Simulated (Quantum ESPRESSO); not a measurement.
Computed results, one entry a study.

## TePb (Fm-3m): modes at Γ and the response to a field

It takes space group Fm-3m (No. 225, cubic). The conventional cell has a = 6.569 Å, b = 6.569 Å, c = 6.569 Å, α = 90.00°, β = 90.00°, γ = 90.00°. Nearest to Te lie 6 Pb at 3.28 Å. Nearest to Pb lie 6 Te at 3.28 Å. Farther neighbours and most contacts between anions are not listed.

```xyz
2
Lattice="-3.2846 0.0000 3.2846 0.0000 3.2846 3.2846 -3.2846 3.2846 0.0000" Properties=species:S:1:pos:R:3 pbc="T T T"
Te   -3.2846    3.2846    3.2846
Pb    0.0000    0.0000    0.0000
```

| Quantity | Value |
| --- | --- |
| method | DFT PBE, scalar-relativistic, plane waves, PseudoDojo norm-conserving pseudopotentials |
| program | Quantum ESPRESSO 7.5 |
| settings of one run | cutoff 90 Ry, 8×8×8 k-mesh, fixed occupations, response threshold 1.00e-18, field response on, q point (0, 0, 0) |
| notes | The field response is not converged in its k mesh. ε∞, the Born charges and what follows from them are probably not converged in the k mesh. These are harmonic frequencies at zero temperature: anharmonic shifts and linewidths and thermal expansion are left out. Spin-orbit coupling is left out, which can matter for the heavy elements here. |
| space group after relaxation | Fm-3m |
| volume per atom | 35.4 Å³ |
| gap on the k-mesh | 0.833 eV |
| highest optical zone-centre mode (no LO-TO term) | 24.4 cm⁻¹ |
| highest mode moved by the LO-TO term (probably not converged in the k mesh) | 105.5 cm⁻¹ |
| mean high-frequency dielectric constant (probably not converged in the k mesh) | 26.6 |
| largest Born charge in size (third of the trace) (probably not converged in the k mesh) | 5.66 e |
| mean static dielectric constant (probably not converged in the k mesh) | 497.9 |
| imaginary optical modes at the zone centre (no q mesh in this session) | none |

At the PBE level the optical modes of TePb (Fm-3m) at the zone centre (no LO-TO term) lie at 24 cm⁻¹. Along the directions run, the highest mode that the macroscopic field moves lies at 105 cm⁻¹.

Wall times in the study that this comes from, which may hold more runs than are used here (PBE, TePb, 2 atoms), on shared hosts:

| program | run | k-mesh | cutoff | hardware | runs | wall time |
| --- | --- | --- | --- | --- | --- | --- |
| Quantum ESPRESSO's pw.x | SCF | 6×6×6 | 90 Ry | 4 MPI ranks of Arm Neoverse V2 | 1 | 8.7 s |
| Quantum ESPRESSO's pw.x | cell relaxation | 8×8×8 | 108 Ry | 4 MPI ranks of Arm Neoverse V2 | 1 | 2.2 min |
| Quantum ESPRESSO's pw.x | SCF | 8×8×8 | 90 Ry | 4 MPI ranks of Arm Neoverse V2 | 5 | 22 to 41 s each |
| Quantum ESPRESSO's ph.x | phonons by linear response | 8×8×8 | 90 Ry | 4 MPI ranks of Arm Neoverse V2 | 1 | 9.6 min |
| Quantum ESPRESSO's dynmat.x | zone-centre modes, IR and Raman | 8×8×8 | 90 Ry | 1 thread of Arm Neoverse V2 | 2 | 0.52 s each |

Each time is that of one step. Some steps read the files of earlier runs, which need not all be listed here.

[Host names and launcher messages were left out of these logs when they were recorded.]

[Logs are printed without paths, hosts, clocks, repeated set-up lines and the standing remarks that a program may print on its own settings, such as how far it seeks lower states.]

[Hosts, paths, dates, database ids (printed as entryN), source tags and the programs' standing remarks are cut or masked in the printed files.]
